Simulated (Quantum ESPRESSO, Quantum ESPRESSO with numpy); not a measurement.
**What limits the mobility in BAs**

Aim: how strongly do carriers in BAs couple to the lattice, and what mobility can be expected? The cell was relaxed beforehand at this level; its volume lies 4.3 % under that of the starting entry.

Program: Quantum ESPRESSO 7.5. Level of theory: DFT LDA, scalar-relativistic, plane waves, GBRV ultrasoft pseudopotentials. Results are calculated unless marked as measured.

**1. Starting point**

It takes space group P6_3mc (No. 186, hexagonal). Conventional cell: a = 3.341 Å, b = 3.341 Å, c = 5.531 Å, α = 90.00°, β = 90.00°, γ = 120.00°. Nearest to B lie 4 As at 2.05 to 2.07 Å. Nearest to As lie 4 B at 2.05 to 2.07 Å. Farther neighbours are not listed.

**2. Ground state**

The self-consistent density of the unstrained cell, on which its band runs build.

scf.in

```
&CONTROL
  calculation = 'scf'
  prefix      = 'x'
  outdir      = './tmp'
  pseudo_dir  = './pseudo'
  tprnfor     = .true.
  tstress     = .true.
/
&SYSTEM
  ibrav       = 0
  nat         = 4
  ntyp        = 2
  ecutwfc     = 40.0
  ecutrho     = 240.0
  occupations = 'fixed'
  nbnd        = 10
/
&ELECTRONS
  conv_thr         = 1.0d-12
  mixing_beta      = 0.7
  electron_maxstep = 100
/
ATOMIC_SPECIES
 B      10.8100  B.upf
 As     74.9216  As.upf
CELL_PARAMETERS angstrom
     3.340624237    0.000000000    0.000000000
    -1.670312119    2.893065454    0.000000000
     0.000000000    0.000000000    5.531452356
ATOMIC_POSITIONS crystal
 B      0.333333333   0.666666667   0.374548371
 B      0.666666667   0.333333333   0.874548371
 As     0.333333333   0.666666667   0.000450629
 As     0.666666667   0.333333333   0.500450629
K_POINTS automatic
 9 9 4 0 0 0
```

On the command line:

```
> OMP_NUM_THREADS=1 mpirun -n 4 pw.x -nk 4 -in scf.in > scf.out
```

Log:

```text
Program PWSCF v.7.5

     This program is part of the open-source Quantum ESPRESSO suite
     for quantum simulation of materials; please cite
         "P. Giannozzi et al., J. Phys.:Condens. Matter 21 395502 (2009);
         "P. Giannozzi et al., J. Phys.:Condens. Matter 29 465901 (2017);
         "P. Giannozzi et al., J. Chem. Phys. 152 154105 (2020);
     in publications or presentations arising from this work. More details at

     Message from routine setup:
[...]
Total force =     0.000001     Total SCF correction =     0.000000

     Computing stress (Cartesian axis) and pressure

          total   stress  (Ry/bohr**3)                   (kbar)     P=       -0.14
  -0.00000099  -0.00000000   0.00000000           -0.15       -0.00        0.00
  -0.00000000  -0.00000099   0.00000000           -0.00       -0.15        0.00
   0.00000000   0.00000000  -0.00000084            0.00        0.00       -0.12

     Writing all to output data dir ./tmp/x.save/ :
     XML data file, charge density, pseudopotentials, collected wavefunctions

   JOB DONE.
[key lines of the parts left out:]
!    total energy              =     -92.38224131 Ry
convergence has been achieved in  18 iterations
```

Elapsed: 5.1 s, on 4 MPI ranks of Arm Neoverse V2, shared host; peak memory 0.08 GiB; 20 s of CPU time.

Numbers from this step:

- free energy: -1256.9244 eV
- energy per atom: -314.2311 eV
- volume per atom: 13.36 Å³
- pressure: -0.01400 GPa
- gap on the ground-state mesh: 1.083 eV

At this level the gap is 1.08 eV on the k-mesh of the self-consistent run, which can miss the band edges.

**3. Curvature at the band edges**

The curvature is taken from levels at small steps around each extremum, in 13 directions and at two step lengths.

bands.in

```
&CONTROL
  verbosity = 'high'
  calculation = 'bands'
  prefix      = 'x'
  outdir      = './tmp'
  pseudo_dir  = './pseudo'
/
&SYSTEM
  nbnd = 18
  ibrav       = 0
  nat         = 4
  ntyp        = 2
  ecutwfc     = 40.0
  ecutrho     = 240.0
  occupations = 'fixed'
/
&ELECTRONS
  diago_full_acc = .true.
  diago_thr_init = 1.0d-9
  conv_thr         = 1.0d-12
  mixing_beta      = 0.7
  electron_maxstep = 100
/
ATOMIC_SPECIES
 B      10.8100  B.upf
 As     74.9216  As.upf
CELL_PARAMETERS angstrom
     3.340624237    0.000000000    0.000000000
    -1.670312119    2.893065454    0.000000000
     0.000000000    0.000000000    5.531452356
ATOMIC_POSITIONS crystal
 B      0.333333333   0.666666667   0.374548371
 B      0.666666667   0.333333333   0.874548371
 As     0.333333333   0.666666667   0.000450629
 As     0.666666667   0.333333333   0.500450629
K_POINTS crystal
 159
   0.000000000 -0.500000000  0.000000000 1
   0.021267074 -0.510633537  0.000000000 1
   0.000000000 -0.481582173  0.000000000 1
   0.000000000 -0.500000000  0.035214319 1
   0.015038093 -0.494495676  0.000000000 1
   0.015038093 -0.520542416  0.000000000 1
   0.015038093 -0.507519046  0.024900284 1
   0.015038093 -0.507519046 -0.024900284 1
      [... 151 more points cut here ...]
```

On the command line:

```
> OMP_NUM_THREADS=1 mpirun -n 4 pw.x -nk 4 -in bands.in > bands.out
```

Log:

```text
[banner, memory and clock lines left out]
Program PWSCF v.7.5

     Atomic positions and unit cell read from directory:
     ./tmp/x.save/

     Message from routine setup:
     using ibrav=0 with symmetry is DISCOURAGED, use correct ibrav instead

     G-vector sticks info

     bravais-lattice index     =            0
     lattice parameter (alat)  =       6.3129  a.u.
     unit-cell volume          =     360.7627 (a.u.)^3
     number of atoms/cell      =            4
     number of atomic types    =            2
     number of electrons       =        16.00
[...]
-4.1509  -2.8469   0.2289   1.5557   2.5747   4.5088   4.7591   6.7471
[...]
20.1278  21.3457

          k = 0.0000-0.5561 0.0000 (  1553 PWs)   bands (ev):

[...]
20.1193  21.3699

          k = 0.0000-0.5774 0.0213 (  1562 PWs)   bands (ev):

[...]
20.1131  21.3891

     [... levels at further points cut ...]
          k = 0.0092-0.0092-0.0092 (  1525 PWs)   bands (ev):

    -6.9524  -4.1115  -0.2738   6.7342   6.7461   8.4651   8.8585   8.8682
    11.1631  11.5978  11.6064  11.9840  14.1978  14.6404  14.6479  17.6163
    18.7904  18.8157

     XML data file, pseudopotentials, collected wavefunctions
```

Run time: 17 s. Hardware: 4 MPI ranks; peak memory 0.08 GiB.

This step gave:

- gap: 1.043 eV
- least direct gap at the extrema: 2.275 eV

Principal masses from central differences at 0.008 and 0.03 1/Å; none where several bands meet, where no mass tensor could be fitted or where the gap at the point is too small for a parabola; 0.04 and 0.08 1/Å away from Γ, extrapolated to zero step, since the plane-wave count jumps with k. Band extrema:

```csv
band,point,k1,k2,k3,valleys in the zone,degeneracy,E - E_VBM (eV),direct gap there (eV),m1 (m_e),m2 (m_e),m3 (m_e),DOS mass of one valley (m_e),conductivity mass (m_e),non-parabolicity (1/eV)
conduction,M,0,-0.5,0,3,1,1.043,3.137,0.122,1.21,1.38,0.589,0.309,-
conduction,K,0.3333,0.3333,0,2,1,1.173,5.855,0.243,0.419,0.419,0.35,0.338,-
valence,Γ,0,0,0,1,2,0,2.275,-,-,-,-,-,-
```

The refined gap is 1.043 eV, 39 meV under the value on the ground-state mesh, which misses an extremum.

**4. Deformation potentials**

Levels of different cells share no zero. Differences between bands need none; single edges are taken against the potential at the nuclei.

This step: DFT LDA, scalar-relativistic, plane waves, GBRV ultrasoft pseudopotentials (Quantum ESPRESSO with numpy post-processing).

Numbers from this step:

* modulus for uniform scaling (Voigt): 148.3 GPa
* conduction volume potential: 2.081 eV, from the electrostatic potential at the nuclei
* valence volume potential: 0.977 eV, from the electrostatic potential at the nuclei
* longitudinal constants: 345.4, 345.4, 391.2 GPa, along x, y and z of the run's Cartesian frame, ions relaxed
* effective acoustic potentials: 9.12, 3.85 eV, electrons and holes, as the scattering model takes them: the volume part, with a shear part where a uniaxial potential or b and d were obtained; below cubic symmetry the r.m.s. over the strain directions that were run, each counted once
* bulk modulus: 148.2 GPa
* volume deformation potential of the gap: 1.104 eV, dE_gap/dlnV
* pressure coefficient of the gap: -7.1 meV/GPa

Central differences at +-0.01; hydro per unit volume strain; mean over a degenerate set; potential at the nuclei: smooth potential under a Gaussian of 0.2 Å, mean over atoms; neither reference gives absolute potentials. Deformation, by row:

```csv
strain,band,point,kx (Å⁻¹),ky (Å⁻¹),kz (Å⁻¹),"dE/d(strain), from the electrostatic potential at the nuclei (eV)",the same from the deepest semicore band (eV),lowest branch less the mean (eV),highest branch less the mean (eV)
hydro,conduction,M,-0.94,0.543,0,2.081,-,-,-
hydro,conduction,K,-1.254,0,0,5.052,-,-,-
hydro,valence,Γ,0,0,0,0.977,-,0,0
xx,conduction,M,-0.94,0.543,0,4.092,-,-,-
xx,conduction,M,0,-1.086,0,-13.45,-,-,-
xx,conduction,K,-1.254,0,0,6.693,-,-,-
xx,valence,Γ,0,0,0,0.011,-,-4.631,4.631
zz,conduction,M,-0.94,0.543,0,9.737,-,-,-
zz,conduction,K,-1.254,0,0,1.809,-,-,-
zz,valence,Γ,0,0,0,2.857,-,0,0
```

One per cent more volume, by uniform scaling, moves the gap of 1.04 eV by +11 meV.

**5. Linear response at Γ**

The response to fields and displacements at Γ gives ε∞, the Born charges and the optical modes.

This step: DFT LDA, scalar-relativistic, plane waves, GBRV ultrasoft pseudopotentials (Quantum ESPRESSO 7.5).

ph.in

```
phonons
&INPUTPH
  prefix = 'x'
  outdir = './tmp'
  fildyn = 'g.dyn'
  tr2_ph = 1.0d-16
  epsil  = .true.
/
0.000000000 0.000000000 0.000000000
```

scf.in is that of step 2.

On the command line:

```
> OMP_NUM_THREADS=1 mpirun -n 4 ph.x -nk 4 -in ph.in > ph.out
```

Log:

```text
[banner, memory and clock lines left out]
Program PHONON v.7.5

     ./tmp/x.save/

     IMPORTANT: XC functional enforced from input :
     Exchange-correlation= PZ
                           (   1   1   0   0   0   0   0)
     Any further DFT definition will be discarded
     Please, verify this is what you really want

     G-vector sticks info

     Reading collected, re-writing distributed wavefunctions in ./tmp/

     Number and degeneracy of irreps per q-point
       N         xq(1)         xq(2)         xq(3)   N irreps
[...]
**************************************************************************

     Mode symmetry, C_6v (6mm)  point group:

     freq (   1-   1) =         -8.1  [cm-1]   --> A_1             I+R
     freq (   2-   3) =         -5.8  [cm-1]   --> E_1             I+R
     freq (   4-   5) =        132.3  [cm-1]   --> E_2             R
     freq (   6-   6) =        314.4  [cm-1]   --> B_1
     freq (   7-   8) =        674.1  [cm-1]   --> E_2             R
     freq (   9-   9) =        694.6  [cm-1]   --> A_1             I+R
     freq (  10-  11) =        700.6  [cm-1]   --> E_1             I+R
     freq (  12-  12) =        713.1  [cm-1]   --> B_1
```

Wall time 81 s (4 MPI ranks); peak memory 0.23 GiB.

ε∞:

```
9.53 0.00 0.00
0.00 9.53 0.00
0.00 0.00 9.83
```

Born charge (rows field, columns displacement), before the sum rule (e), principal values of the symmetric part by kind of site:

```csv
atom,atoms with these values,low,middle,high,mean
B1,2,-0.5688,-0.5688,-0.5497,-0.5624
As3,2,0.5310,0.5310,0.5733,0.5451
```

In full for As3:

```
0.5310 0.0000 0.0000
0.0000 0.5310 0.0000
0.0000 0.0000 0.5733
```

Normalised displacements of the dynamical-matrix file; no sum rule. Modes at Γ, with each element's share of the kinetic energy (negative means imaginary):

```csv
mode,frequency (cm⁻¹),symmetry,B %,As %
1,-8.1,A_1 I+R,13,87
2,-5.8,E_1 I+R,13,87
3,-5.8,E_1 I+R,13,87
4,132.3,E_2 R,11,89
5,132.3,E_2 R,11,89
6,314.4,B_1,0,100
7,674.1,E_2 R,89,11
8,674.1,E_2 R,89,11
9,694.6,A_1 I+R,87,13
10,700.6,E_1 I+R,87,13
11,700.6,E_1 I+R,87,13
12,713.1,B_1,100,0
```

Displacements in mode 4 (132.3 cm⁻¹), the largest set to 1:
```
B1   0.55 -0.91  0.00
B2  -0.55  0.91  0.00
As3 -0.61  1.00  0.00
As4  0.61 -1.00  0.00
```

Displacements in mode 7 (674.1 cm⁻¹), the largest set to 1:
```
B1  -0.61  1.00  0.00
B2   0.61 -1.00  0.00
As3 -0.08  0.13  0.00
As4  0.08 -0.13  0.00
```

The three lowest modes stand at up to 8 cm⁻¹ in size, where pure translations would give zero. The sum of the Born charges reaches 0.08 e in its largest component instead of zero, a small numerical miss.

**6. dynmat.x**

The dynamical matrix is diagonalised with the sum rule, and the modes' dipoles give the ionic part of the static constant.

dynmat.in

```
&INPUT
  fildyn = 'g.dyn'
  asr    = 'simple'
  fileig = 'dynmat.eig'
  lperm  = .true.
/
```

On the command line:

```
> dynmat.x -in dynmat.in > dynmat.out
```

Log:

```text
[banner, memory and clock lines left out]
Program DYNMAT v.7.5

     Reading Dynamical Matrix from file g.dyn
     ...Force constants read
     ...epsilon and Z* read
     A direction for q was not specified:TO-LO splitting will be absent

     Polarizability (A^3 units)
     multiply by 0.257987 for Clausius-Mossotti correction
        36.284563    0.000000   -0.000000
         0.000000   36.284563    0.000000
         0.000000    0.000000   37.552027

     IR activities are in (D/A)^2/amu units

# mode   [cm-1]    [THz]      IR
    1     -0.00   -0.0000    0.0000
[...]
freq (    8) =      20.210184 [THz] =     674.139186 [cm-1]
[...]
freq (    9) =      20.826088 [THz] =     694.683531 [cm-1]
[...]
freq (   10) =      21.005898 [THz] =     700.681351 [cm-1]
[...]
freq (   11) =      21.005898 [THz] =     700.681351 [cm-1]
[...]
freq (   12) =      21.381624 [THz] =     713.214197 [cm-1]
[...]
(  0.000000   0.000000     0.000000   0.000000     0.000738   0.000000   )
 (  0.000000   0.000000     0.000000   0.000000    -0.000738   0.000000   )
 **************************************************************************
```

Run time: 0.52 s. Hardware: 1 thread; peak memory 0.23 GiB.

Unit eigenvectors of the mass-weighted matrix after the sum rule; no LO-TO term. The modes at Γ (shares of kinetic energy by element, %):

```csv
mode,frequency (cm⁻¹),symmetry,B %,As %
1,0.0,A_1 I+R,13,87
2,0.0,E_1 I+R,13,87
3,0.0,E_1 I+R,13,87
4,132.4,E_2 R,11,89
5,132.4,E_2 R,11,89
6,314.5,B_1,0,100
7,674.1,E_2 R,89,11
8,674.1,E_2 R,89,11
9,694.7,A_1 I+R,87,13
10,700.7,E_1 I+R,87,13
11,700.7,E_1 I+R,87,13
12,713.2,B_1,100,0
```

Each mode apart, no LO-TO term. Infrared lines, with heights relative to the strongest:

```csv
position (cm⁻¹),lines merged,label,"IR intensity, relative"
132,2,E_2 R,0.0
314,1,B_1,0.0
674,2,E_2 R,0.0
695,1,A_1 I+R,52
701,2,E_1 I+R,100
713,1,B_1,0.0
```

ε₀ (ions relaxed, fixed cell):

```
9.65 0.00 0.00
0.00 9.65 0.00
0.00 0.00 9.95
```

The highest mode in this list at Γ, 713.2 cm⁻¹, is mostly motion of B (100 % of the kinetic energy). The infrared spectrum is led by the line at 701 cm⁻¹ (E_1 I+R), followed by 695 (A_1 I+R).

**7. Zone-centre modes with the field of longitudinal waves**

dynmat.in

```
&INPUT
  fildyn = 'g.dyn'
  asr    = 'simple'
  fileig = 'dynmat.eig'
  q(1)   = 1.0
  q(2)   = 0.0
  q(3)   = 0.0
/
```

On the command line:

```
> dynmat.x -in dynmat.in > dynmat.out
```

Log:

```text
[banner, memory and clock lines left out]
Program DYNMAT v.7.5

     Reading Dynamical Matrix from file g.dyn
     ...Force constants read
     ...epsilon and Z* read

     Polarizability (A^3 units)
     multiply by 0.257987 for Clausius-Mossotti correction
        36.284563    0.000000   -0.000000
         0.000000   36.284563    0.000000
         0.000000    0.000000   37.552027

     IR activities are in (D/A)^2/amu units

# mode   [cm-1]    [THz]      IR
    1     -0.00   -0.0000    0.0000
    2     -0.00   -0.0000    0.0000
    3      0.00    0.0000    0.0000
[...]
freq (    8) =      20.210184 [THz] =     674.139186 [cm-1]
[...]
freq (    9) =      20.826088 [THz] =     694.683531 [cm-1]
[...]
freq (   10) =      21.005898 [THz] =     700.681351 [cm-1]
[...]
freq (   11) =      21.137751 [THz] =     705.079480 [cm-1]
[...]
freq (   12) =      21.381624 [THz] =     713.214197 [cm-1]
[...]
(  0.000000   0.000000    -0.000000   0.000000     0.000738   0.000000   )
 (  0.000000   0.000000     0.000000   0.000000    -0.000738   0.000000   )
 **************************************************************************
```

Run time: 0.51 s. Hardware: 1 thread; peak memory 0.23 GiB.

**8. Zone-centre modes with the field of longitudinal waves**

dynmat.in

```
&INPUT
  fildyn = 'g.dyn'
  asr    = 'simple'
  fileig = 'dynmat.eig'
  q(1)   = 0.0
  q(2)   = 0.0
  q(3)   = 1.0
/
```

On the command line:

```
> dynmat.x -in dynmat.in > dynmat.out
```

Log:

```text
[banner, memory and clock lines left out]
Program DYNMAT v.7.5

     Reading Dynamical Matrix from file g.dyn
     ...Force constants read
     ...epsilon and Z* read

     Polarizability (A^3 units)
     multiply by 0.257987 for Clausius-Mossotti correction
        36.284563    0.000000   -0.000000
         0.000000   36.284563    0.000000
         0.000000    0.000000   37.552027

     IR activities are in (D/A)^2/amu units

# mode   [cm-1]    [THz]      IR
    1     -0.00   -0.0000    0.0000
    2      0.00    0.0000    0.0000
    3      0.00    0.0000    0.0000
[...]
freq (    8) =      20.210184 [THz] =     674.139186 [cm-1]
[...]
freq (    9) =      20.960541 [THz] =     699.168377 [cm-1]
[...]
freq (   10) =      21.005898 [THz] =     700.681351 [cm-1]
[...]
freq (   11) =      21.005898 [THz] =     700.681351 [cm-1]
[...]
freq (   12) =      21.381624 [THz] =     713.214197 [cm-1]
[...]
( -0.000000   0.000000     0.000000   0.000000    -0.000738   0.000000   )
 ( -0.000000   0.000000    -0.000000   0.000000     0.000738   0.000000   )
 **************************************************************************
```

It took 0.52 s on 1 thread; peak memory 0.23 GiB.

[end of part 1 of 2]

[Launcher and loader lines and one remark on files are left out of these logs.]

[Logs are printed without paths, hosts, clocks, repeated set-up lines and the standing remarks that a program may print on its own settings, such as how far it seeks lower states.]

[Hosts, paths, dates, database ids (printed as entryN), source tags and the programs' standing remarks are cut or masked in the printed files.]
